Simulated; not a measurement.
# Au_Zn in ZnS (F-43m), charge −1

Aim: the structure, spin and electronic states of Au_Zn in ZnS (F-43m) with charge −1. The model is a cell of 54 host atoms with 1 Zn taken out and 1 Au put in.

Program: an electronic-structure code. Level of theory: plane-wave PAW DFT, r2SCAN; relaxation and single points of a defect supercell at fixed charge in a uniform background. Results are calculated unless marked as measured.

**1. The starting structure**

The cell holds 54 atoms: 26 Zn, 27 S and 1 Au. Cell: a = 11.435 Å, b = 11.435 Å, c = 11.435 Å, α = 60.0°, β = 60.0°, γ = 60.0°. It derives from ZnS (space group F-43m). Nearest the centre at fractional (0.667, 0.333, 0.667): Au47 at 0.00 Å, S22 at 2.33 Å, S40 at 2.33 Å, S24 at 2.33 Å, S28 at 2.33 Å, Zn43 at 3.81 Å, Zn35 at 3.81 Å, Zn11 at 3.81 Å. The cell carries charge −1.

Structure file:

```xyz
54
Lattice="0.0000 8.0855 8.0855 8.0855 0.0000 8.0855 8.0855 8.0855 0.0000" Properties=species:S:1:pos:R:3 pbc="T T T"
Zn    0.0000    0.0000    0.0000
S     4.0427    4.0427    4.0427
Zn    2.6952    2.6952    0.0000
S     6.7379    6.7379    4.0427
Zn    5.3903    5.3903    0.0000
S     9.4331    9.4331    4.0427
Zn    2.6952    0.0000    2.6952
S     6.7379    4.0427    6.7379
Zn    5.3903    2.6952    2.6952
S     9.4331    6.7379    6.7379
Zn    8.0855    5.3903    2.6952
S    12.1282    9.4331    6.7379
Zn    5.3903    0.0000    5.3903
S     9.4331    4.0427    9.4331
Zn    8.0855    2.6952    5.3903
S    12.1282    6.7379    9.4331
Zn   10.7806    5.3903    5.3903
S    14.8234    9.4331    9.4331
Zn    0.0000    2.6952    2.6952
S     4.0427    6.7379    6.7379
Zn    2.6952    5.3903    2.6952
S     6.7379    9.4331    6.7379
Zn    5.3903    8.0855    2.6952
S     9.4331   12.1282    6.7379
Zn    2.6952    2.6952    5.3903
S     6.7379    6.7379    9.4331
Zn    5.3903    5.3903    5.3903
S     9.4331    9.4331    9.4331
Zn    8.0855    8.0855    5.3903
S    12.1282   12.1282    9.4331
Zn    5.3903    2.6952    8.0855
S     9.4331    6.7379   12.1282
Zn    8.0855    5.3903    8.0855
S    12.1282    9.4331   12.1282
Zn   10.7806    8.0855    8.0855
S    14.8234   12.1282   12.1282
Zn    0.0000    5.3903    5.3903
S     4.0427    9.4331    9.4331
Zn    2.6952    8.0855    5.3903
S     6.7379   12.1282    9.4331
Zn    5.3903   10.7806    5.3903
S     9.4331   14.8234    9.4331
Zn    2.6952    5.3903    8.0855
S     6.7379    9.4331   12.1282
Zn    5.3903    8.0855    8.0855
S     9.4331   12.1282   12.1282
Au    8.0855   10.7806    8.0855
S    12.1282   14.8234   12.1282
Zn    5.3903    5.3903   10.7806
S     9.4331    9.4331   14.8234
Zn    8.0855    8.0855   10.7806
S    12.1282   12.1282   14.8234
Zn   10.7806   10.7806   10.7806
S    14.8234   14.8234   14.8234
```

Known beforehand: the electronic dielectric constant, 6.09, and the static one, 9.21, computed on the host (DFPT, PBEsol, on the r2SCAN cell), and a cell off the functional's own equilibrium shifts the ionic part.

The cell's shortest repeat is 11.4 Å.

**2. Relaxation, r2SCAN**

Random displacements of about 0.05 Å break the site symmetry at the start, so that the relaxation can reach a distorted minimum if there is one. Forces are taken at one point at (¼, ¼, ¼). The cell holds 1 electron more than the neutral one, with a uniform background that keeps it neutral on the whole.

qm1.relax/input.yaml

```yaml
crystal:
  lattice:
    - [0.0, 2.69516123, 2.69516123]
    - [2.69516123, 0.0, 2.69516123]
    - [2.69516123, 2.69516123, 0.0]
  atoms:
    - { symbol: Zn, position: [0.0, 0.0, 0.0] }
    - { symbol: S, position: [0.75, 0.75, 0.75] }
  supercell: [3, 3, 3]
  defects: [{ substitution: { at: 46, symbol: Au } }]
total_charge: -1
basis:
  ecutwfc: 500
  xc_grid: 2
hamiltonian:
  xc: r2scan
  pseudopotentials: { kind: paw, paw: { folder: soft_1 } }
kpoints:
  mp_grid: { grid: [1, 1, 1], shift: [0.25, 0.25, 0.25] }
scf:
  occupations: { method: fixed }
  max_iter: 60
output:
  forces: true
  charged_corrections: { epsilon: 6.09, static_epsilon: 9.21 }
relax:
  f_tol: 0.02
  max_steps: 80
  random_displacement: { amplitude: 0.05, seed: 2528 }
checkpoint:
  write: "../qm1.relax.run"
  compress: false
  write_wavefunctions: true
  write_every: 100000
```

Command:

```console
> dft run input.yaml --threads 4 --pin off --max-ram 15073MiB --backend cpu --events-out ev --progress --plain --runs-dir out
```

Numbers of over 12 decimals in the logs are rounded to 6 here.

The log of the run:

```text
[... repeated set-up lines and file paths are left out, and long positions are rounded to six places ...]
Engine: dft, aarch64-unknown-linux-gnu
Pseudopotentials: kind: paw
Pseudopotential: Zn, paw, valence charge 12, recommended cutoff 500 eV (meta_gga), soft_1/Zn.paw
Pseudopotential: S, paw, valence charge 6, recommended cutoff 500 eV (meta_gga), soft_1/S.paw
Pseudopotential: Au, paw, valence charge 19, recommended cutoff 500 eV (meta_gga), soft_1/Au.paw
Functional definition: r2SCAN
  parameter k0 = 0.174
  parameter k1 = 0.065
  parameter a1 = 4.9479
  exchange = r2scan_x(k0 = k0, k1 = k1, a1 = a1)
  correlation = r2scan_c
Crystal: 54 atoms, lattice volume = 1057.178 Å³
Basis set: ecut = 500 eV, 26813 PW (Γ), exchange–correlation on 180×180×180 points (8 copies of the dense FFT grid, shifted against one another)
Bands: 301, of which v1, the nominal top of the filled ones, is band 247 counted from 1 (246 counted from 0)
Symmetry: 1 space group operations
k-points: 1
Non-local potential: Zn, projectors of the file, l = 0: 2, l = 1: 2, l = 2: 3, l = 3: 1
Non-local potential: S, projectors of the file, l = 0: 2, l = 1: 2, l = 2: 1
Non-local potential: Au, projectors of the file, l = 0: 3, l = 1: 2, l = 2: 2, l = 3: 1
PAW form: soft (Blöchl's): semilocal exchange-correlation on the pseudo side does not see the compensation charge
PAW frozen core: Zn, regenerated for the run's functional (the file was generated under x = pbe(κ = 0.804, μ = 0.219515), c = pbe(β = 0.066725))
PAW frozen core: S, regenerated for the run's functional (the file was generated under x = pbe(κ = 0.804, μ = 0.219515), c = pbe(β = 0.066725))
PAW frozen core: Au, regenerated for the run's functional (the file was generated under x = pbe(κ = 0.804, μ = 0.219515), c = pbe(β = 0.066725))
PAW one-centre angular grid: Zn, 590 points (default); XC on 160 Gauss nodes
PAW one-centre angular grid: S, 302 points (default); XC on 160 Gauss nodes
PAW one-centre angular grid: Au, 590 points (default); XC on 160 Gauss nodes
Initial density: superposition of atomic densities (chi_scale 0.1, normalization cell, long waves kept (reshape's long-wave potential 0.37 eV rms))
Initial wavefunctions: pseudopotential atomic-orbital guess
Functional: x = r2scan, c = r2scan; τ floored in thin density (d = 2e-4 eV/Å³)
SCF iter   1: F=—  HF=-124145.406288 eV  |F-HF|=—  |Δ(HF+E_count)|=         —  Δρ=1.04e-1  dr2=3.37e2  dr2_τ=8.21e0  ethr=3.10e-3  ⟨swp⟩=5.0  Hψ=1115  notcnv=0  defer=45
preconditioner: auto → Resta (q_TF=auto, 2.403 Å⁻¹)  ε∞=5.5  [insulator: Δε(μ)=0.114 eV  Ē_g=11.811 eV  n_scr=258 (ndim 8)  ℏωp=25.2 eV  f_vac=0.000  ε∞_Penn≈5.5]
SCF iter   2: F=—  HF=-124142.257662 eV  |F-HF|=—  |Δ(HF+E_count)|=    3.15e0  Δρ=5.30e-2  dr2=4.85e1  dr2_τ=1.50e1  ethr=3.10e-3  ⟨swp⟩=6.0  Hψ=1047  notcnv=0  defer=52
SCF iter   3: F=—  HF=-124132.810124 eV  |F-HF|=—  |Δ(HF+E_count)|=    9.45e0  Δρ=2.94e-2  dr2=1.59e1  dr2_τ=5.46e-1  ethr=3.10e-3  ⟨swp⟩=4.0  Hψ=594  notcnv=0  defer=51
SCF iter   4: F=—  HF=-124129.520163 eV  |F-HF|=—  |Δ(HF+E_count)|=    3.29e0  Δρ=9.08e-3  dr2=7.14e-1  dr2_τ=2.53e-2  ethr=3.10e-3  ⟨swp⟩=3.0  Hψ=590  notcnv=0  defer=49
SCF iter   5: F=—  HF=-124129.436976 eV  |F-HF|=—  |Δ(HF+E_count)|=   8.32e-2  Δρ=6.26e-3  dr2=2.84e-1  dr2_τ=6.11e-3  ethr=1.44e-4  ⟨swp⟩=3.0  Hψ=581  notcnv=0  defer=52
SCF iter   6: F=—  HF=-124129.357919 eV  |F-HF|=—  |Δ(HF+E_count)|=   7.91e-2  Δρ=1.49e-3  dr2=1.84e-2  dr2_τ=1.14e-3  ethr=5.76e-5  ⟨swp⟩=4.0  Hψ=473  notcnv=0  defer=52
SCF iter   7: F=—  HF=-124129.361905 eV  |F-HF|=—  |Δ(HF+E_count)|=   3.99e-3  Δρ=7.27e-4  dr2=8.75e-3  dr2_τ=5.47e-4  ethr=3.73e-6  ⟨swp⟩=3.0  Hψ=564  notcnv=0  defer=52
SCF iter   8: F=—  HF=-124129.361404 eV  |F-HF|=—  |Δ(HF+E_count)|=   5.01e-4  Δρ=1.48e-4  dr2=2.60e-4  dr2_τ=6.35e-6  ethr=1.77e-6  ⟨swp⟩=2.0  Hψ=576  notcnv=0  defer=52
SCF iter   9: F=—  HF=-124129.361537 eV  |F-HF|=—  |Δ(HF+E_count)|=   1.33e-4  Δρ=1.82e-4  dr2=1.94e-4  dr2_τ=2.42e-6  ethr=5.26e-8  ⟨swp⟩=2.0  Hψ=475  notcnv=0  defer=52
SCF iter  10: F=-124129.361436 eV  HF=-124129.361437 eV  |F-HF|=9.72e-7  |Δ(HF+E_count)|=   9.95e-5  Δρ=1.96e-5  dr2=5.65e-6  dr2_τ=2.54e-7  ethr=2.02e-9  ⟨swp⟩=4.0  Hψ=1359  notcnv=0
SCF 1 converged in 10 iterations: F = -124129.361436 eV  dr2 = 5.65e-6
  greatest PAW one-centre occupation: 1.001 electrons in one spin orbital (limit 2), on the Au atom at site 46 (counted from 0), in its partial waves of l = 0
relax step   1: F+E_penalty+E_count = -124129.36143633 eV  Δ(F+E_penalty+E_count) = +0.000e0 eV  max|allowed force component| = 1.664e0 eV/Å  Δτ_max = 0.0000 Å  (10 SCF iters, dr2 threshold 1.00e-5 eV, accepted)
[... the SCF cycles and remarks between the steps are left out from here to the last step ...]
relax step   2: F+E_penalty+E_count = -124130.28385680 eV  Δ(F+E_penalty+E_count) = -9.224e-1 eV  max|allowed force component| = 4.666e-1 eV/Å  Δτ_max = 0.1453 Å  (6 SCF iters, dr2 threshold 1.00e-4 eV, accepted)
relax step   3: F+E_penalty+E_count = -124130.48021285 eV  Δ(F+E_penalty+E_count) = -1.964e-1 eV  max|allowed force component| = 1.465e-1 eV/Å  Δτ_max = 0.0677 Å  (7 SCF iters, dr2 threshold 1.36e-5 eV, accepted)
relax step   4: F+E_penalty+E_count = -124130.50258449 eV  Δ(F+E_penalty+E_count) = -2.237e-2 eV  max|allowed force component| = 6.891e-2 eV/Å  Δτ_max = 0.0909 Å  (7 SCF iters, dr2 threshold 1.69e-6 eV, accepted)
relax step   5: F+E_penalty+E_count = -124130.50815733 eV  Δ(F+E_penalty+E_count) = -5.573e-3 eV  max|allowed force component| = 5.304e-2 eV/Å  Δτ_max = 0.0694 Å  (7 SCF iters, dr2 threshold 4.68e-7 eV, accepted)
relax step   6: F+E_penalty+E_count = -124130.50992145 eV  Δ(F+E_penalty+E_count) = -1.764e-3 eV  max|allowed force component| = 2.585e-2 eV/Å  Δτ_max = 0.0415 Å  (7 SCF iters, dr2 threshold 6.23e-7 eV, accepted)
relax step   7: F+E_penalty+E_count = -124130.51030556 eV  Δ(F+E_penalty+E_count) = -3.841e-4 eV  max|allowed force component| = 6.498e-3 eV/Å  Δτ_max = 0.0099 Å  (7 SCF iters, accepted)
relax step   8: F+E_penalty+E_count = -124130.51037041 eV  Δ(F+E_penalty+E_count) = -6.485e-5 eV  max|allowed force component| = 4.975e-3 eV/Å  Δτ_max = 0.0048 Å  (7 SCF iters, accepted)
relax step   9: F+E_penalty+E_count = -124130.51042400 eV  Δ(F+E_penalty+E_count) = -5.359e-5 eV  max|allowed force component| = 7.610e-3 eV/Å  Δτ_max = 0.0055 Å  (7 SCF iters, accepted)
relax step  10: F+E_penalty+E_count = -124130.51137201 eV  Δ(F+E_penalty+E_count) = -9.480e-4 eV  max|allowed force component| = 5.147e-2 eV/Å  Δτ_max = 0.0959 Å  (9 SCF iters, accepted)
[...]
relax step  15: F+E_penalty+E_count = -124130.54923262 eV  Δ(F+E_penalty+E_count) = -1.697e-2 eV  max|allowed force component| = 8.304e-2 eV/Å  Δτ_max = 0.1952 Å  (7 SCF iters, dr2 threshold 2.19e-5 eV, accepted)
relax step  16: F+E_penalty+E_count = -124130.52215432 eV  Δ(F+E_penalty+E_count) = +2.708e-2 eV  max|allowed force component| = 2.360e-1 eV/Å  Δτ_max = 0.0575 Å  (7 SCF iters, dr2 threshold 2.17e-6 eV, rejected (line search))
relax step  17: F+E_penalty+E_count = -124130.55129343 eV  Δ(F+E_penalty+E_count) = -2.061e-3 eV  max|allowed force component| = 4.985e-2 eV/Å  Δτ_max = 0.0192 Å  (8 SCF iters, accepted)
relax step  18: F+E_penalty+E_count = -124130.53920591 eV  Δ(F+E_penalty+E_count) = +1.209e-2 eV  max|allowed force component| = 3.262e-1 eV/Å  Δτ_max = 0.0952 Å  (8 SCF iters, dr2 threshold 7.81e-7 eV, rejected (line search))
relax step  19: F+E_penalty+E_count = -124130.55280098 eV  Δ(F+E_penalty+E_count) = -1.508e-3 eV  max|allowed force component| = 2.088e-2 eV/Å  Δτ_max = 0.0172 Å  (8 SCF iters, accepted)
SCF iter   1: F=—  HF=-124130.511323 eV  |F-HF|=—  |Δ(HF+E_count)|=         —  Δρ=5.96e-4  dr2=4.00e-3  dr2_τ=7.35e-2  ethr=7.26e-6  ⟨swp⟩=5.0  Hψ=692  notcnv=0  defer=52
SCF iter   2: F=—  HF=-124130.552561 eV  |F-HF|=—  |Δ(HF+E_count)|=   4.12e-2  Δρ=3.40e-4  dr2=2.12e-3  dr2_τ=5.91e-5  ethr=8.10e-7  ⟨swp⟩=3.0  Hψ=625  notcnv=0  defer=52
SCF iter   3: F=—  HF=-124130.552097 eV  |F-HF|=—  |Δ(HF+E_count)|=   4.63e-4  Δρ=8.14e-5  dr2=7.70e-5  dr2_τ=4.22e-5  ethr=4.29e-7  ⟨swp⟩=2.0  Hψ=502  notcnv=0  defer=47
SCF iter   4: F=—  HF=-124130.552863 eV  |F-HF|=—  |Δ(HF+E_count)|=   7.65e-4  Δρ=3.48e-5  dr2=1.53e-5  dr2_τ=1.93e-6  ethr=1.56e-8  ⟨swp⟩=3.0  Hψ=504  notcnv=0  defer=45
SCF iter   5: F=—  HF=-124130.552863 eV  |F-HF|=—  |Δ(HF+E_count)|=   6.25e-7  Δρ=1.85e-5  dr2=4.74e-6  dr2_τ=1.95e-7  ethr=3.10e-9  ⟨swp⟩=2.0  Hψ=503  notcnv=0  defer=45
SCF iter   6: F=—  HF=-124130.552863 eV  |F-HF|=—  |Δ(HF+E_count)|=   2.04e-7  Δρ=1.15e-5  dr2=1.17e-6  dr2_τ=2.04e-8  ethr=9.60e-10  ⟨swp⟩=2.0  Hψ=500  notcnv=0  defer=45
SCF iter   7: F=—  HF=-124130.552863 eV  |F-HF|=—  |Δ(HF+E_count)|=   4.01e-7  Δρ=3.57e-6  dr2=1.67e-7  dr2_τ=5.27e-9  ethr=2.38e-10  ⟨swp⟩=2.0  Hψ=500  notcnv=0  defer=45
SCF iter   8: F=-124130.552863 eV  HF=-124130.552863 eV  |F-HF|=2.04e-10  |Δ(HF+E_count)|=   2.73e-8  Δρ=8.66e-7  dr2=9.67e-9  dr2_τ=2.91e-10  ethr=2.02e-11  ⟨swp⟩=5.0  Hψ=1107  notcnv=0
SCF 20 converged in 8 iterations: F = -124130.552863 eV  dr2 = 9.67e-9
relax step  20: F+E_penalty+E_count = -124130.55286260 eV  Δ(F+E_penalty+E_count) = -6.162e-5 eV  max|allowed force component| = 1.403e-2 eV/Å  Δτ_max = 0.0228 Å  (8 SCF iters, accepted)
NSCF: frozen V_eff on 1 k-points
the band table was solved once a step of the walk had ended and its energy, with any forces and stress, was formed, with the checks that follow a solve (1291 applications of the Hamiltonian). They found nothing against the state; [...]
iter 1 solved again at ethr=1.95e-12 eV; its pass at ethr=3.10e-3 eV (dr2=9.63e-9 eV) is discarded
SCF iter   1: F=—  HF=-124130.552863 eV  |F-HF|=—  |Δ(HF+E_count)|=         —  Δρ=8.67e-7  dr2=9.68e-9  dr2_τ=2.91e-10  ethr=1.95e-12  ⟨swp⟩=2.0  Hψ=1077  notcnv=0
SCF iter   2: F=-124130.552863 eV  HF=-124130.552863 eV  |F-HF|=7.28e-10  |Δ(HF+E_count)|=   1.16e-9  Δρ=5.17e-7  dr2=3.79e-9  dr2_τ=1.07e-10  ethr=1.95e-12  ⟨swp⟩=3.0  Hψ=796  notcnv=0
SCF 21 converged in 2 iterations: F = -124130.552863 eV  dr2 = 3.79e-9
NSCF: frozen V_eff on 1 k-points
the band table was solved once a step of the walk had ended and its energy, with any forces and stress, was formed, with the checks that follow a solve (914 applications of the Hamiltonian). They found nothing against the state; [...]
SCF converged after 2 iterations
Free energy (F): -124130.552863 eV
Harris-Foulkes:  -124130.552863 eV  (|F-HF|=7.28e-10)
Internal energy: -124130.552863 eV  (E = F + TS)
E sigma→0 (E₀):  -124130.552863 eV
Fermi energy:    6.414258 eV
--- Per-component energies (eV) ---
  E_band       = -422.400324
  E_kinetic    = 7261.120110
  E_local      = -62096.812133  (includes V_loc(G=0)·N_el)
  E_nonlocal   = 22520.887461
  E_hartree    = 23888.592326
  E_xc         = -4305.084449
  E_vxc        = -4050.587621  (∫ρ·V_xc dr)
  E_paw        = -76245.290138  (= ΣΔE_a)
  E_vpaw       = -12036.851190  (= ΣTr[D̂ρ^β])
  E_aug_tail   = 0.001929  (compensation charges beyond the density's cutoff)
  E_vtau       = 202.656120  (kinetic-family band-sum trace: ∫τ·v_τ [+ j·A + Jᵃ·Aᵃ] dr)
  E_ewald      = -35146.079782
  E_core_change = -7.888188  (= ΣΔE_core)
  E_smearing   = -0.000000  (= −TS)
  E_closure    = 0.000000  (closes the sum)
  E_deformation_potential = -12.098996  (in the stress; not in F)
  Σ components = -124130.552863   (vs F -124130.552863, Δ=0.00e0)
--- Forces (eV/Å), atoms counted from 1 ---
  atom   1  Zn     0.00013015     0.00010669     0.00179960
  atom   2  S      0.00003784     0.00283100    -0.00081974
  [... 8 atoms left out ...]
  atom  11  Zn    -0.00178945    -0.00007661     0.00245966
  [... 10 atoms left out ...]
  atom  22  S     -0.00389436    -0.00154190    -0.00670753
  [... 1 atom left out ...]
  atom  24  S      0.00410792     0.00267500    -0.00400364
  atom  25  Zn    -0.00144035     0.00053815     0.00332086
  [... 2 atoms left out ...]
  atom  28  S      0.00327650     0.00409035    -0.00195897
  [... 6 atoms left out ...]
  atom  35  Zn    -0.00263846     0.00041345    -0.00000610
  [... 4 atoms left out ...]
  atom  40  S     -0.00338610     0.00185144     0.00313719
  [... 2 atoms left out ...]
  atom  43  Zn     0.00011821     0.00005252     0.00076174
  [... 3 atoms left out ...]
  atom  47  Au     0.00401897    -0.01395762     0.00676718
  [... 5 atoms left out ...]
  atom  53  Zn    -0.00279391     0.00173343    -0.00059857
  [... 1 atom left out ...]
  max |Σ_I F_I| component: 8.57e-4 eV/Å
--- Charged-cell corrections in eV (Makov–Payne, q = -1.000 e, ε = 9.210) ---
  F (periodic)     = -124130.552863  (uncorrected; the corrections below are reported, never added to it)
  E_corr1          = +0.221642  (monopole, q²α_M/2εL)
  F Makov-Payne    = -124130.331220  (F + E_corr1; no measured alignment; for a localised charge, not one spread in a band: unchecked)
  no potential alignment in this run, which stands beside a crystal: run the host's input off dft write-host-input, and read the two finished runs by dft place-levels (neither reads a slab, a wire or a sheet, whose cell leaves a vacuum)
--- Band table (eV) ---
  k-point 0: bands = ["-99.7924", "-50.8283", "-50.4937", "-50.4751", [... 293 left out ...] "12.9426", "13.0800", "13.0847", "13.1559"]
--- Relaxed structure (20 steps of the walk, 17 accepted, 0 SCFs on fresh bases) ---
  F+E_penalty+E_count = -124130.55286260 eV   max|allowed force component| = 1.403e-2 eV/Å
  atoms:
    - { symbol: Zn, position: [0.000219, 0.000132, 0.000243] }
    - { symbol: S, position: [0.250144, 0.250598, 0.250229] }
    [... 8 atoms left out ...]
    - { symbol: Zn, position: [-0.002089, 0.329195, 0.666138] }
    [... 10 atoms left out ...]
    - { symbol: S, position: [0.575899, 0.230144, 0.575892] }
    [... 1 atom left out ...]
    - { symbol: S, position: [0.584297, 0.251527, 0.914841] }
    - { symbol: Zn, position: [0.340654, 0.330070, 9.746718499159535e-5] }
    [... 2 atoms left out ...]
    - { symbol: S, position: [0.578122, 0.611899, 0.578076] }
    [... 6 atoms left out ...]
    - { symbol: Zn, position: [0.332366, 0.669758, 0.668005] }
    [... 4 atoms left out ...]
    - { symbol: S, position: [0.914796, 0.251480, 0.584402] }
    [... 2 atoms left out ...]
    - { symbol: Zn, position: [0.666069, 0.329219, -0.002054] }
    [... 3 atoms left out ...]
    - { symbol: Au, position: [0.622042, 0.374369, 0.622378] }
    [... 5 atoms left out ...]
    - { symbol: Zn, position: [0.671983, 0.666008, 0.672017] }
    [... 1 atom left out ...]
```

The job ended after 9.7 min (4 threads of Arm Neoverse V1, shared host; peak memory 2.9 GiB).

Relaxation path:

```csv
step,energy less that of the first step (eV),largest force component (eV/Å)
1,0.0000,1.6638
2,-0.9224,0.4666
3,-1.1188,0.1465
4,-1.1411,0.0689
5,-1.1467,0.0530
6,-1.1485,0.0259
7,-1.1489,0.0065
8,-1.1489,0.0050
9,-1.1490,0.0076
10,-1.1499,0.0515
11,-1.1456,0.2725
12,-1.1546,0.0766
13,-1.1588,0.1069
14,-1.1708,0.1481
15,-1.1878,0.0830
16,-1.1607,0.2360
17,-1.1899,0.0499
18,-1.1778,0.3262
19,-1.1914,0.0209
20,-1.1914,0.0140
```

Relaxation steps 11, 16, 18 were tried and not accepted.

The atoms that moved most (Å, from the sites as typed, ahead of the random displacement, the mean shift of all atoms taken out):

```csv
atom,dx,dy,dz,length
Au47,-0.029,-0.719,-0.032,0.720
S22,-0.224,-0.120,-0.224,0.339
S28,0.185,-0.085,0.186,0.276
Zn41,-0.057,0.085,-0.057,0.117
Zn53,0.035,0.086,0.035,0.099
Zn9,0.031,0.060,-0.030,0.074
Zn37,0.041,-0.026,0.055,0.073
Zn5,0.055,-0.026,0.041,0.073
```

The largest force component ends at 0.0140 eV/Å, within the tolerance of 0.02 eV/Å. The energy fell by 1.19 eV, counted from the randomly displaced start.

Neighbours of Au47 at the end:

```csv
atom,distance (Å)
S22,2.304
S28,2.324
S24,2.794
S40,2.797
Zn29,3.346
Zn45,3.348
Zn35,3.391
Zn51,3.393
```

(Continued in part 2 of 2.)

[Logs are printed without paths, hosts, clocks, repeated set-up lines and the standing remarks that a program may print on its own settings, such as how far it seeks lower states.]

[Hosts, paths, dates, database ids (printed as entryN), source tags and the programs' standing remarks are cut or masked in the printed files.]

[A defect's name tells the site on which it was built; relaxed atoms can leave that site.]

[For some hosts the program warned that the k-mesh of the response run may be too coarse for force constants and the static dielectric constant; such warnings are not shown here.]
